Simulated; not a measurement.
# Direct or indirect: HfS2 (P-3m1)

Space group P-3m1 (No. 164). a = 3.640 Å, b = 3.640 Å, c = 6.056 Å, α = 90.00°, β = 90.00°, γ = 120.00°
```csv
atom,site,symmetry,x,y,z
Hf,1a,-3m.,0.0000,0.0000,0.0000
S,2d,3m.,0.3333,0.6667,0.2360
```

Method: LDA, independent particles, without spin-orbit coupling, line width 0.1 eV (Gaussian). The band structure gives a fundamental gap of 1.02 eV. The spectrum of vertical transitions near the edge:

```csv
E (eV),"Im ε, E ∥ xy","Im ε, E ∥ z"
0.54,0.00,0.00
0.66,0.00,0.00
0.78,0.00,0.00
0.90,0.00,0.00
1.02,0.00,0.00
1.14,0.00,0.00
1.26,0.00,0.00
1.38,0.00,0.00
1.50,0.00,0.00
1.62,0.03,0.08
1.74,0.48,1.13
1.86,2.95,3.78
1.98,7.59,5.92
2.10,11.53,5.99
2.22,17.02,5.39
2.34,24.72,4.78
2.46,30.84,4.28
2.58,27.18,4.30
2.70,18.43,4.61
2.82,12.86,4.47
2.94,9.94,4.21
3.06,7.80,3.86
```

Is the gap direct or indirect, and about where do vertical transitions set in?

Indirect, by the band path, whose least direct gap is 1.83 eV. The curves fit this: they stay near zero above 1.02 eV and rise only from about 1.8 eV, though a forbidden direct transition would look alike. Lines are broadened by 0.1 eV, which spreads the edge, and phonons, which would give weak absorption from the fundamental gap up, are left out.

What the underlying runs cost (LDA, HfS2, 3 atoms, k-mesh 8×8×4, cutoff 420 eV), all on 4 threads of Intel Xeon at 2.50GHz (Skylake/Cascade Lake), shared host:

| run | dense mesh | wall time |
| --- | --- | --- |
| SCF and bands | – | 3.5 s |
| SCF and optical response | 9×9×4 | 77 s |

[Logs are printed without paths, hosts, clocks, repeated set-up lines and the standing remarks that a program may print on its own settings, such as how far it seeks lower states.]
